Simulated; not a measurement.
**Levels of theory for the phonons of Os (P6_3/mmc, 2 atoms in the cell)**

Wanted: the same phonon run on Os (P6_3/mmc, 2 atoms in the cell) at several levels of theory.

Method: DFT PBEsol, scalar-relativistic, plane waves, PAW; PAW set soft_1, in the first sound run; inputs show where later runs differ.

## (1) Set-up

It takes space group P6_3/mmc (No. 194, hexagonal). The conventional cell has a = 2.734 Å, b = 2.734 Å, c = 4.320 Å, α = 90.00°, β = 90.00°, γ = 120.00°. Os has 12 Os at 2.68 to 2.73 Å nearest.

## (2) Relaxation

The cell and atoms are relaxed, since residual forces and stress would shift the frequencies.

input.yaml reads:

```yaml
crystal:
  lattice:
    - [2.7341, 0.0, 0.0]
    - [-1.36705, 2.3678000565, 0.0]
    - [0.0, 0.0, 4.3197]
  atoms:
    - { symbol: Os, position: [0.3333333333, 0.6666666667, 0.25] }
    - { symbol: Os, position: [0.6666666667, 0.3333333333, 0.75] }
kpoints:
  mp_grid: { grid: [18, 18, 10] }
hamiltonian:
  xc: pbesol
  pseudopotentials: { kind: paw, paw: { folder: soft_1 }, xc_functional: pbe }
scf:
  occupations: { method: gaussian, width: 0.1 }
output:
  forces: true
  stress: true
  eigenvalues: true
relax:
  adjacent_minimum: "off"
  f_tol: 0.005
  max_steps: 80
  cell: { stress_tol: 0.05 }
```

Started as:

```console
> dft run input.yaml --threads 4 --pin off --max-ram 16384MiB --backend cpu --events-out ev --progress --plain --runs-dir out
```

Numbers of over 12 decimals in the logs are rounded to 6 here.

The program printed:

```text
Engine: dft, aarch64-unknown-linux-gnu
Pseudopotentials: kind: paw
Pseudopotential: Os, paw, valence charge 16, recommended cutoff 420 eV (normal), soft_1/Os.paw
Functional definition: PBEsol
  exchange = pbesol_x
  correlation = pbesol_c
Crystal: 2 atoms, lattice volume = 27.965 Å³
Basis set: ecut = 420 eV, 537 PW (Γ), exchange–correlation on 40×40×60 points (8 copies of the dense FFT grid, shifted against one another)
Bands: 20, of which v1, the nominal top of the filled ones, is band 16 counted from 1 (15 counted from 0)
Symmetry: 24 space group operations
Space group: P63/mmc (ITA 194), of the structure as read, at distance tolerance 3.0e-5 Å
k-points: 222 of 3240
Non-local potential: Os, projectors of the file, l = 0: 3, l = 1: 2, l = 2: 2, l = 3: 1
PAW form: soft (Blöchl's): semilocal exchange-correlation on the pseudo side does not see the compensation charge
PAW frozen core: Os, regenerated for the run's functional, and the local potential with it (the file was generated under x = pbe(κ = 0.804, μ = 0.219515), c = pbe(β = 0.066725))
PAW one-centre angular grid: Os, 590 points (default); XC on 64 Gauss nodes
Initial density: superposition of atomic densities (chi_scale 0.1, normalization cell)
Initial wavefunctions: pseudopotential atomic-orbital guess
Functional: x = pbesol(κ = 0.804, μ = 0.123457), c = pbesol(β = 0.046)
SCF iter   1: F=—  HF=-22505.017188 eV  |F-HF|=—  |Δ(HF+E_count)|=         —  Δρ=6.34e-2  dr2=9.63e-1  ethr=3.10e-3  ⟨swp⟩=4.8  Hψ=17423  notcnv=0
preconditioner: auto → none  [metal: Δε(μ)=0.011 eV  Ē_g=7.101 eV  σ=0.100 eV  W_gap=0.06  n_scr=8 (ndim 8)  ℏωp=28.1 eV  f_vac=0.000  D(μ)=1.55/eV (n_scr^D=22)  sad-step TF]
SCF iter   2: F=—  HF=-22504.759013 eV  |F-HF|=—  |Δ(HF+E_count)|=   2.58e-1  Δρ=3.62e-2  dr2=3.00e-1  ethr=3.01e-3  ⟨swp⟩=2.0  Hψ=7010  notcnv=0  defer=51
SCF iter   3: F=—  HF=-22504.655502 eV  |F-HF|=—  |Δ(HF+E_count)|=   1.04e-1  Δρ=1.84e-3  dr2=3.43e-4  ethr=9.38e-4  ⟨swp⟩=2.0  Hψ=6962  notcnv=0  defer=51
SCF iter   4: F=—  HF=-22504.655432 eV  |F-HF|=—  |Δ(HF+E_count)|=   6.99e-5  Δρ=2.57e-4  dr2=1.28e-5  ethr=1.07e-6  ⟨swp⟩=2.0  Hψ=7909  notcnv=0  defer=51
SCF iter   5: F=—  HF=-22504.655444 eV  |F-HF|=—  |Δ(HF+E_count)|=   1.17e-5  Δρ=5.35e-5  dr2=2.82e-7  ethr=4.00e-8  ⟨swp⟩=2.6  Hψ=7336  notcnv=0  defer=51
SCF iter   6: F=-22504.655444 eV  HF=-22504.655444 eV  |F-HF|=1.84e-8  |Δ(HF+E_count)|=   1.28e-7  Δρ=1.30e-5  dr2=3.25e-8  ethr=3.13e-10  ⟨swp⟩=5.7  Hψ=17453  notcnv=0
SCF 1 converged in 6 iterations: F = -22504.655444 eV  dr2 = 3.25e-8
  greatest PAW one-centre occupation: 1.000 electrons in one spin orbital (limit 2), on the Os atom at site 1 (counted from 0), in its partial waves of l = 0
relax step   1: F+E_penalty+E_count = -22504.65544419 eV  Δ(F+E_penalty+E_count) = +0.000e0 eV  max|allowed force component| = 1.758e-16 eV/Å  Δτ_max = 0.0000 Å  P = -2.721 GPa  Ω = 27.965 Å³  (6 SCF iters, dr2 threshold 1.00e-7 eV, accepted)
Crystal: 2 atoms, lattice volume = 27.408 Å³
Initial density: handed on by an earlier stage of this run
Initial wavefunctions: those handed on with the density
iter 1 solved again at ethr=2.70e-7 eV; its pass at ethr=3.10e-3 eV (dr2=8.63e-5 eV) is discarded
SCF iter   1: F=—  HF=-22504.650169 eV  |F-HF|=—  |Δ(HF+E_count)|=         —  Δρ=9.00e-4  dr2=7.89e-5  ethr=2.70e-7  ⟨swp⟩=2.4  Hψ=26839  notcnv=0
preconditioner: auto → none  [metal: Δε(μ)=0.021 eV  Ē_g=7.058 eV  σ=0.100 eV  W_gap=0.12  n_scr=8 (ndim 8)  ℏωp=28.4 eV  f_vac=0.000  D(μ)=1.43/eV (n_scr^D=22)]
SCF iter   2: F=—  HF=-22504.650201 eV  |F-HF|=—  |Δ(HF+E_count)|=   3.15e-5  Δρ=4.25e-4  dr2=1.57e-5  ethr=2.47e-7  ⟨swp⟩=1.0  Hψ=4440  notcnv=0
iter 3 did not close the SCF: its close was put off for the readings that it lacked (scf_convergence_deferred on its scf_iter line)
SCF iter   3: F=-22504.650210 eV  HF=-22504.650210 eV  |F-HF|=1.08e-7  |Δ(HF+E_count)|=   9.54e-6  Δρ=3.02e-5  dr2=1.91e-7  ethr=4.90e-8  ⟨swp⟩=1.0  Hψ=4440  notcnv=0
iter 4 did not close the SCF: its close was put off for the readings that it lacked (scf_convergence_deferred on its scf_iter line)
SCF iter   4: F=-22504.650210 eV  HF=-22504.650210 eV  |F-HF|=2.30e-9  |Δ(HF+E_count)|=   5.21e-8  Δρ=6.51e-6  dr2=2.25e-9  ethr=5.97e-10  ⟨swp⟩=2.0  Hψ=7909  notcnv=0
iter 5 did not close the SCF: its close was put off for the readings that it lacked (scf_convergence_deferred on its scf_iter line)
SCF iter   5: F=-22504.650210 eV  HF=-22504.650210 eV  |F-HF|=1.09e-11  |Δ(HF+E_count)|=   2.49e-9  Δρ=1.39e-6  dr2=1.12e-10  ethr=7.05e-12  ⟨swp⟩=2.3  Hψ=6823  notcnv=0
SCF iter   6: F=-22504.650210 eV  HF=-22504.650210 eV  |F-HF|=3.64e-12  |Δ(HF+E_count)|=  3.64e-12  Δρ=1.22e-7  dr2=1.82e-12  ethr=1.00e-12  ⟨swp⟩=1.0  Hψ=9768  notcnv=0
SCF 2 converged in 6 iterations: F = -22504.650210 eV  dr2 = 1.82e-12
relax step   2: F+E_penalty+E_count = -22504.65021042 eV  Δ(F+E_penalty+E_count) = +5.234e-3 eV  max|allowed force component| = 1.573e-16 eV/Å  Δτ_max = 0.0000 Å  P = +6.072 GPa  Ω = 27.408 Å³  energy of the carried Pulay correction = +3.983e-4 eV  (6 SCF iters, dr2 threshold 2.00e-7 eV, rejected (line search))
Crystal: 2 atoms, lattice volume = 27.790 Å³
iter 1 solved again at ethr=1.26e-7 eV; its pass at ethr=3.10e-3 eV (dr2=4.04e-5 eV) is discarded
SCF iter   1: F=—  HF=-22504.657095 eV  |F-HF|=—  |Δ(HF+E_count)|=         —  Δρ=6.20e-4  dr2=3.84e-5  ethr=1.26e-7  ⟨swp⟩=3.2  Hψ=25472  notcnv=0
preconditioner: auto → none  [metal: Δε(μ)=0.019 eV  Ē_g=6.929 eV  σ=0.100 eV  W_gap=0.11  n_scr=8 (ndim 8)  ℏωp=28.2 eV  f_vac=0.000  D(μ)=1.48/eV (n_scr^D=22)]
SCF iter   2: F=—  HF=-22504.657116 eV  |F-HF|=—  |Δ(HF+E_count)|=   2.10e-5  Δρ=2.94e-4  dr2=7.74e-6  ethr=1.20e-7  ⟨swp⟩=1.0  Hψ=4440  notcnv=0
SCF iter   3: F=—  HF=-22504.657120 eV  |F-HF|=—  |Δ(HF+E_count)|=   4.15e-6  Δρ=1.88e-5  dr2=6.40e-8  ethr=2.42e-8  ⟨swp⟩=1.3  Hψ=5045  notcnv=0
SCF iter   4: F=—  HF=-22504.657126 eV  |F-HF|=—  |Δ(HF+E_count)|=   5.66e-6  Δρ=4.66e-6  dr2=1.25e-9  ethr=2.00e-10  ⟨swp⟩=2.1  Hψ=7973  notcnv=0
SCF iter   5: F=—  HF=-22504.657126 eV  |F-HF|=—  |Δ(HF+E_count)|=  9.20e-10  Δρ=8.45e-7  dr2=4.43e-11  ethr=3.91e-12  ⟨swp⟩=2.3  Hψ=6220  notcnv=0
SCF iter   6: F=-22504.657126 eV  HF=-22504.657126 eV  |F-HF|=3.64e-12  |Δ(HF+E_count)|=  3.64e-12  Δρ=7.48e-8  dr2=8.67e-13  ethr=1.00e-12  ⟨swp⟩=5.1  Hψ=17897  notcnv=0
SCF 3 converged in 6 iterations: F = -22504.657126 eV  dr2 = 8.67e-13
relax step   3: F+E_penalty+E_count = -22504.65712601 eV  Δ(F+E_penalty+E_count) = -1.682e-3 eV  max|allowed force component| = 1.480e-16 eV/Å  Δτ_max = 0.0000 Å  P = -0.072 GPa  Ω = 27.790 Å³  energy of the carried Pulay correction = +1.241e-4 eV  (6 SCF iters, accepted)
[...]
relax step   4: F+E_penalty+E_count = -22504.65713054 eV  Δ(F+E_penalty+E_count) = -4.531e-6 eV  max|allowed force component| = 6.476e-17 eV/Å  Δτ_max = 0.0000 Å  P = +0.001 GPa  Ω = 27.785 Å³  energy of the carried Pulay correction = +1.274e-4 eV  (6 SCF iters, dr2 threshold 1.66e-8 eV, accepted)
Initial wavefunctions: pseudopotential atomic-orbital guess (no wavefunctions were taken with the density)
iter 1 solved again at ethr=1.76e-8 eV; its pass at ethr=3.10e-3 eV (dr2=5.63e-6 eV) is discarded
SCF iter   1: F=—  HF=-22504.656980 eV  |F-HF|=—  |Δ(HF+E_count)|=         —  Δρ=1.72e-5  dr2=1.55e-8  ethr=1.76e-8  ⟨swp⟩=3.3  Hψ=30776  notcnv=0
SCF iter   2: F=—  HF=-22504.656995 eV  |F-HF|=—  |Δ(HF+E_count)|=   1.42e-5  Δρ=7.98e-6  dr2=2.58e-9  ethr=4.83e-11  ⟨swp⟩=2.3  Hψ=7871  notcnv=0
SCF iter   3: F=—  HF=-22504.656995 eV  |F-HF|=—  |Δ(HF+E_count)|=   1.57e-9  Δρ=1.12e-6  dr2=4.85e-11  ethr=8.05e-12  ⟨swp⟩=2.5  Hψ=8073  notcnv=0
iter 4 did not close the SCF: its close was put off for the readings that it lacked (scf_convergence_deferred on its scf_iter line)
SCF iter   4: F=-22504.656995 eV  HF=-22504.656995 eV  |F-HF|=0.00e0  |Δ(HF+E_count)|=  5.82e-11  Δρ=1.44e-7  dr2=1.23e-12  ethr=1.00e-12  ⟨swp⟩=1.0  Hψ=4440  notcnv=0
iter 5 did not close the SCF: its close was put off for the readings that it lacked (scf_convergence_deferred on its scf_iter line)
SCF iter   5: F=-22504.656995 eV  HF=-22504.656995 eV  |F-HF|=1.09e-11  |Δ(HF+E_count)|=  3.64e-12  Δρ=7.70e-9  dr2=8.67e-15  ethr=1.00e-12  ⟨swp⟩=1.0  Hψ=4440  notcnv=0
iter 6 did not close the SCF: its close was put off for the readings that it lacked (scf_convergence_deferred on its scf_iter line)
SCF iter   6: F=-22504.656995 eV  HF=-22504.656995 eV  |F-HF|=7.28e-12  |Δ(HF+E_count)|=  3.64e-12  Δρ=1.69e-9  dr2=1.76e-16  ethr=1.00e-12  ⟨swp⟩=1.0  Hψ=4440  notcnv=0
iter 7 did not close the SCF: its close was put off for the readings that it lacked (scf_convergence_deferred on its scf_iter line)
SCF iter   7: F=-22504.656995 eV  HF=-22504.656995 eV  |F-HF|=7.28e-12  |Δ(HF+E_count)|=  7.28e-12  Δρ=4.92e-10  dr2=9.13e-18  ethr=1.00e-12  ⟨swp⟩=1.0  Hψ=4440  notcnv=0
SCF iter   8: F=-22504.656995 eV  HF=-22504.656995 eV  |F-HF|=7.28e-12  |Δ(HF+E_count)|=  7.28e-12  Δρ=2.81e-11  dr2=1.98e-19  ethr=1.00e-12  ⟨swp⟩=1.5  Hψ=9916  notcnv=0
SCF 5 converged in 8 iterations: F = -22504.656995 eV  dr2 = 1.98e-19
relax step   5: F+E_penalty+E_count = -22504.65699457 eV  Δ(F+E_penalty+E_count) = +1.360e-4 eV  max|allowed force component| = 7.401e-17 eV/Å  Δτ_max = 0.0000 Å  P = +0.004 GPa  Ω = 27.785 Å³  stress off target by 6.71e-3 GPa  SCF on the basis re-selected at this cell (its energy is not comparable with the rows above)  (8 SCF iters)
basis re-selected at this cell: Δ(F+E_penalty+E_count) = +1.360e-4 eV, ΔP = +0.003 GPa vs the last step (what re-selecting the basis moved, of the pressure what is left beyond the Pulay correction that the steps carried, after the strain that the cell walked since its last selection, with what the two solves' SCF thresholds leave and, on support functions, any second-order correction that the steps lacked; it is no m [...]
SCF converged after 8 iterations
Free energy (F): -22504.656995 eV
Harris-Foulkes:  -22504.656995 eV  (|F-HF|=7.28e-12)
Internal energy: -22504.649591 eV  (E = F + TS)
E sigma→0 (E₀):  -22504.653293 eV
Entropy (-TS):   -0.007404 eV (-3.702 meV/atom)
Fermi energy:    26.046867 eV
--- Per-component energies (eV) ---
  E_band       = -129.459485
  E_kinetic    = 985.153081
  E_local      = -1813.819440  (includes V_loc(G=0)·N_el)
  E_nonlocal   = 398.204403
  E_hartree    = 648.925184
  E_xc         = -465.821906
  E_vxc        = -492.801561  (∫ρ·V_xc dr)
  E_paw        = -17829.671438  (= ΣΔE_a)
  E_vpaw       = -504.047213  (= ΣTr[D̂ρ^β])
  E_aug_tail   = 0.000876  (compensation charges beyond the density's cutoff)
  E_ewald      = -4428.116346
  E_core_change = 0.495995  (= ΣΔE_core)
  E_smearing   = -0.007404  (= −TS)
  E_closure    = 0.000000  (closes the sum)
  Σ components = -22504.656995   (vs F -22504.656995, Δ=0.00e0)
--- Forces (eV/Å), atoms counted from 1 ---
  atom   1  Os    -0.00000000    -0.00000000    -0.00000000
  atom   2  Os     0.00000000     0.00000000     0.00000000
  max |Σ_I F_I| component: 0.00e0 eV/Å
--- Stress (GPa, compression-positive) ---
        0.003195       0.000000       0.000000
        0.000000       0.003195       0.000000
        0.000000       0.000000       0.006710
  P = ⅓ Tr σ = 0.0044 GPa (0.044 kbar)
--- Band table (eV; the first three rows and the last of 222) ---
  k-point 0: bands = [... 12 lower, 23.2000, 23.8044, 23.8044, 24.4824, 24.4824, 26.0382, 27.7691, 27.7691]
  k-point 1: bands = [... 12 lower, 23.1257, 23.7206, 23.7206, 24.6760, 24.6760, 25.6222, 27.7876, 27.7876]
  k-point 2: bands = [... 12 lower, 22.9245, 23.5040, 23.5040, 24.6524, 25.1481, 25.1481, 27.7968, 27.7968]
  k-point 221: bands = [... 12 lower, 22.5768, 22.5768, 24.6606, 24.6606, 27.7081, 27.7081, 34.4628, 34.4628]
--- Relaxed structure (4 steps of the walk, 3 accepted, 1 SCFs on fresh bases) ---
  F+E_penalty+E_count = -22504.65699457 eV   max|allowed force component| = 7.401e-17 eV/Å   (the final SCF, on the basis selected at the relaxed cell)
  cell:  # Å, volume = 27.7854 Å³
    - [2.727274, 0, 0]
    - [-1.363637, 2.361889, 0]
    - [0, 0, 4.313486]
  atoms:
    - { symbol: Os, position: [0.333333, 0.666667, 0.250000] }
    - { symbol: Os, position: [0.666667, 0.333333, 0.75] }
```

Wall time 6.2 s (4 threads of Arm Neoverse V2, shared host); peak memory 0.41 GiB; 23 s of CPU time.

The steps of the relaxation:

| step | energy less that of the first step (eV) | largest force component (eV/Å) | pressure (GPa) | volume (Å³) |
| --- | --- | --- | --- | --- |
| 1 | 0.0000 | 0.0000 | -2.72 | 27.96 |
| 2 | 0.0052 | 0.0000 | 6.07 | 27.41 |
| 3 | -0.0017 | 0.0000 | -0.07 | 27.79 |
| 4 | -0.0017 | 0.0000 | 0.00 | 27.79 |
| 5* | -0.0016 | 0.0000 | 0.00 | 27.79 |

Relaxation steps marked * repeat the geometry before them on a plane-wave basis chosen anew for their cell, so energy and pressure can jump there. Relaxation step 2 was tried and not accepted.

The run keeps the 24 symmetry operations that it works with, so distortions that break them were not tested.

| conventional cell, symmetrised | before | after | change |
| --- | --- | --- | --- |
| a (Å) | 2.734 | 2.727 | -0.2 % |
| b (Å) | 2.734 | 2.727 | -0.2 % |
| c (Å) | 4.320 | 4.313 | -0.1 % |
| volume (Å³/atom) | 13.98 | 13.89 | -0.6 % |

The relaxed structure:

```xyz
2
Lattice="2.7273 0.0000 0.0000 -1.3636 2.3619 0.0000 0.0000 0.0000 4.3135" Properties=species:S:1:pos:R:3 pbc="T T T"
Os    0.0000    1.5746    1.0784
Os    1.3636    0.7873    3.2351
```

This step gave:

```yaml
pressure: 0.004366 GPa
volume_per_atom: 13.89 Å³
gap_on_the_k_mesh: 0 eV
```

In this step the volume went from 13.98 to 13.89 Å³/atom.

## (3) Tight relaxation

Phonons need a cell at rest on their own settings, so the relaxation is repeated with tight tolerances on forces and stress, using the mesh and the filling of the phonon run that follows.

input.yaml, the sections that differ from step 2:

```yaml
crystal:
  lattice:
    - [2.727274435, 0.0, 0.0]
    - [-1.3636372175, 2.3618889438, 0.0]
    - [0.0, 0.0, 4.3134858177]
  atoms:
    - { symbol: Os, position: [0.3333333333, 0.6666666667, 0.25] }
    - { symbol: Os, position: [0.6666666667, 0.3333333333, 0.75] }
kpoints:
  mp_grid: { grid: [18, 18, 12] }
scf:
  occupations: { method: methfessel_paxton, width: 0.2 }
relax:
  adjacent_minimum: "off"
  f_tol: 0.001
  max_steps: 60
  cell: { stress_tol: 0.01 }
# hamiltonian, output: as in step 2
```

The program printed:

```text
[...]
Crystal: 2 atoms, lattice volume = 27.785 Å³
Basis set: ecut = 420 eV, 537 PW (Γ), exchange–correlation on 40×40×60 points (8 copies of the dense FFT grid, shifted against one another)
Bands: 20, of which v1, the nominal top of the filled ones, is band 16 counted from 1 (15 counted from 0)
Symmetry: 24 space group operations
[...]
k-points: 259 of 3888
[...]
k-point 258: bands = [... 12 lower, 22.5800, 22.5800, 24.6653, 24.6653, 27.7072, 27.7072, 34.4635, 34.4635]
--- Relaxed structure (3 steps of the walk, 2 accepted, 1 SCFs on fresh bases) ---
[...]
cell:  # Å, volume = 27.7828 Å³
    - [2.727882, 0.0, 0.0]
    - [-1.363941, 2.362415, 0.0]
    - [0.0, 0.0, 4.311167]
  atoms:
    - { symbol: Os, position: [0.333333, 0.666667, 0.25] }
    - { symbol: Os, position: [0.666667, 0.333333, 0.75] }
[key lines of the parts left out:]
SCF converged after 4 iterations
Free energy (F): -22504.656562 eV
Fermi energy:    26.052882 eV
P = ⅓ Tr σ = -0.0003 GPa (-0.003 kbar)
```

Elapsed: 5.5 s, on 4 threads; peak memory 0.41 GiB; 21 s of CPU time.

Little changed from the start: no atom moved by 0.005 Å and no cell edge by 0.1 %.

Numbers from this step:

```yaml
pressure: -3.14e-4 GPa
```

The forces vanish by symmetry and the pressure is 0.000 GPa, within the tolerances set. The cell now holds 13.89 Å³/atom.

## (4) Phonons at this level, cutoff 420 eV, spin none

Phonons at the base level, against which the other rungs are read.

input.yaml, the sections that differ from step 3:

```yaml
crystal:
  lattice:
    - [2.7278821794, 0.0, 0.0]
    - [-1.3639410897, 2.3624152659, 0.0]
    - [0.0, 0.0, 4.3111672218]
  atoms:
    - { symbol: Os, position: [0.3333333333, 0.6666666667, 0.25] }
    - { symbol: Os, position: [0.6666666667, 0.3333333333, 0.75] }
output:
  eigenvalues: true
phonons:
  method: dfpt
# kpoints, hamiltonian, scf: as in step 3
# relax: removed
```

The program printed:

```text
zone centre: on kpoints.mp_grid the ground state, and the responses unless they are solved on pairs of k-points, stand on 637 of the mesh's 3888 k-points, reduced under 4 symmetry operations, with k and −k counted as one. Each operation leaves every solved displacement unchanged or reverses it
[...]
Crystal: 2 atoms, lattice volume = 27.783 Å³
Basis set: ecut = 420 eV, 537 PW (Γ), exchange–correlation on 40×40×60 points (8 copies of the dense FFT grid, shifted against one another)
Bands: 20, of which v1, the nominal top of the filled ones, is band 16 counted from 1 (15 counted from 0)
Symmetry: 24 space group operations
k-points: 637 of 3888 (irreducible under 4 space group operations, time reversal used)
[...]
SCF iter   1: F=—  HF=-22505.016587 eV  |F-HF|=—  |Δ(HF+E_count)|=         —  Δρ=6.35e-2  dr2=9.52e-1  ethr=3.10e-3  ⟨swp⟩=5.0  Hψ=115689  notcnv=0  defer=53
automatic band count: the SCF goes on with 24 bands, as 20 were too few: they end inside the smearing window of the response
[...]
SCF iter   2: F=—  HF=-22504.771771 eV  |F-HF|=—  |Δ(HF+E_count)|=   2.45e-1  S|Δr|=    0.00e0  Δρ=3.75e-2  dr2=3.24e-1  ethr=2.98e-3  ⟨swp⟩=2.0  Hψ=23088  notcnv=0  defer=725
[...]
SCF iter   8: F=-22504.656562 eV  HF=-22504.656562 eV  |F-HF|=0.00e0  |Δ(HF+E_count)|=  4.26e-10  S|Δr|=    0.00e0  Δρ=1.01e-7  dr2=1.73e-12  ethr=1.00e-12  ⟨swp⟩=8.9  Hψ=86061  notcnv=0
SCF 1 converged in 8 iterations: F = -22504.656562 eV  dr2 = 1.73e-12
[...]
DFPT response loops at Γ: preconditioner auto → Kerker (q_TF=auto, 2.793 Å⁻¹) (partly filled bands, converged f_vac=0.000); β = 1.00, the filter's whole step (`scf.mixing.beta` (0.50) is not read by the response loops under this deck's `scf.mixing.preconditioner`; to damp them name `kerker` or `kerker_dos`, under which they read `scf.mixing.beta`, and type it under 1.00, their step now; both keys bind the ground state too); Broyden in place of MSR1
SCF converged after 8 iterations
[...]
Free energy (F): -22504.656562 eV
[...]
Internal energy: -22504.656738 eV  (E = F + TS)
E sigma→0 (E₀):  -22504.656606 eV
Entropy (-TS):   0.000176 eV (0.088 meV/atom)
Fermi energy:    26.052882 eV
[...]
--- Band table (eV; the first three rows and the last of 637) ---
  k-point 0: bands = [... 12 lower, 23.2104, 23.8090, 23.8090, 24.4774, 24.4774, 26.0493, 27.7713, 27.7713, ... 4 higher]
  k-point 1: bands = [... 12 lower, 23.1582, 23.7498, 23.7498, 24.6154, 24.6154, 25.7535, 27.7854, 27.7854, ... 4 higher]
  k-point 2: bands = [... 12 lower, 23.0122, 23.5900, 23.5900, 24.9676, 24.9676, 25.0162, 27.8039, 27.8039, ... 4 higher]
  k-point 636: bands = [... 12 lower, 22.5841, 22.5841, 24.3931, 24.3931, 28.3666, 28.3666, 30.9518, 30.9518, ... 4 higher]
--- Phonons (Γ-DFPT): 2 representative perturbations + reference, on 637 of 3888 k-points (Σ response iterations 4) ---
  k mesh reduced under 4 symmetry operations, with k and −k counted as one. Each operation leaves every solved displacement unchanged or reverses it
  ASR residual: 1.436e-5 → 0.000e0 eV/Å²; symmetrization residual: 3.411e-13 eV/Å²
  ASR residual per site (eV/Å²): 1.44e-5 1.44e-5
  Γ frequencies (cm⁻¹): 0.00 0.00 0.00 166.33 166.33 225.25
  non-analytic LO–TO correction: not included (Born effective charges unavailable; polar crystals: no LO–TO splitting at Γ)
```

Wall time 18 s (4 threads); peak memory 1.2 GiB; 68 s of CPU time.

This step gave:

| Property | Result |
| --- | --- |
| sum-rule residual before enforcement | 1.44e-5 eV/Å² |
| point group | 6/mmm |
| highest optical mode at the zone centre (no LO-TO term) | 225.2 cm⁻¹ |
| lowest optical zone-centre mode | 166.3 cm⁻¹ |

Patterns of degenerate modes are one choice out of their space. Modes at Γ:

| mode | frequency (cm⁻¹) | symmetry |
| --- | --- | --- |
| 1 | 0.0 | acoustic |
| 2 | 0.0 | acoustic |
| 3 | 0.0 | acoustic |
| 4 | 166.3 | E2g |
| 5 | 166.3 | E2g |
| 6 | 225.2 | B1g |

Displacements in mode 4 (166.3 cm⁻¹), the largest set to 1:
```
Os1  0.00  1.00  0.00
Os2  0.00 -1.00  0.00
```

Displacements in mode 6 (225.2 cm⁻¹), the largest set to 1:
```
Os1  0.00  0.00  1.00
Os2  0.00  0.00 -1.00
```

Acoustic zeros apart, the lowest mode solved is real, 166 cm⁻¹.

(Continued in part 2 of 3.)

[Logs are printed without paths, hosts, clocks, repeated set-up lines and the standing remarks that a program may print on its own settings, such as how far it seeks lower states.]

[Hosts, paths, dates, database ids (printed as entryN), source tags and the programs' standing remarks are cut or masked in the printed files.]
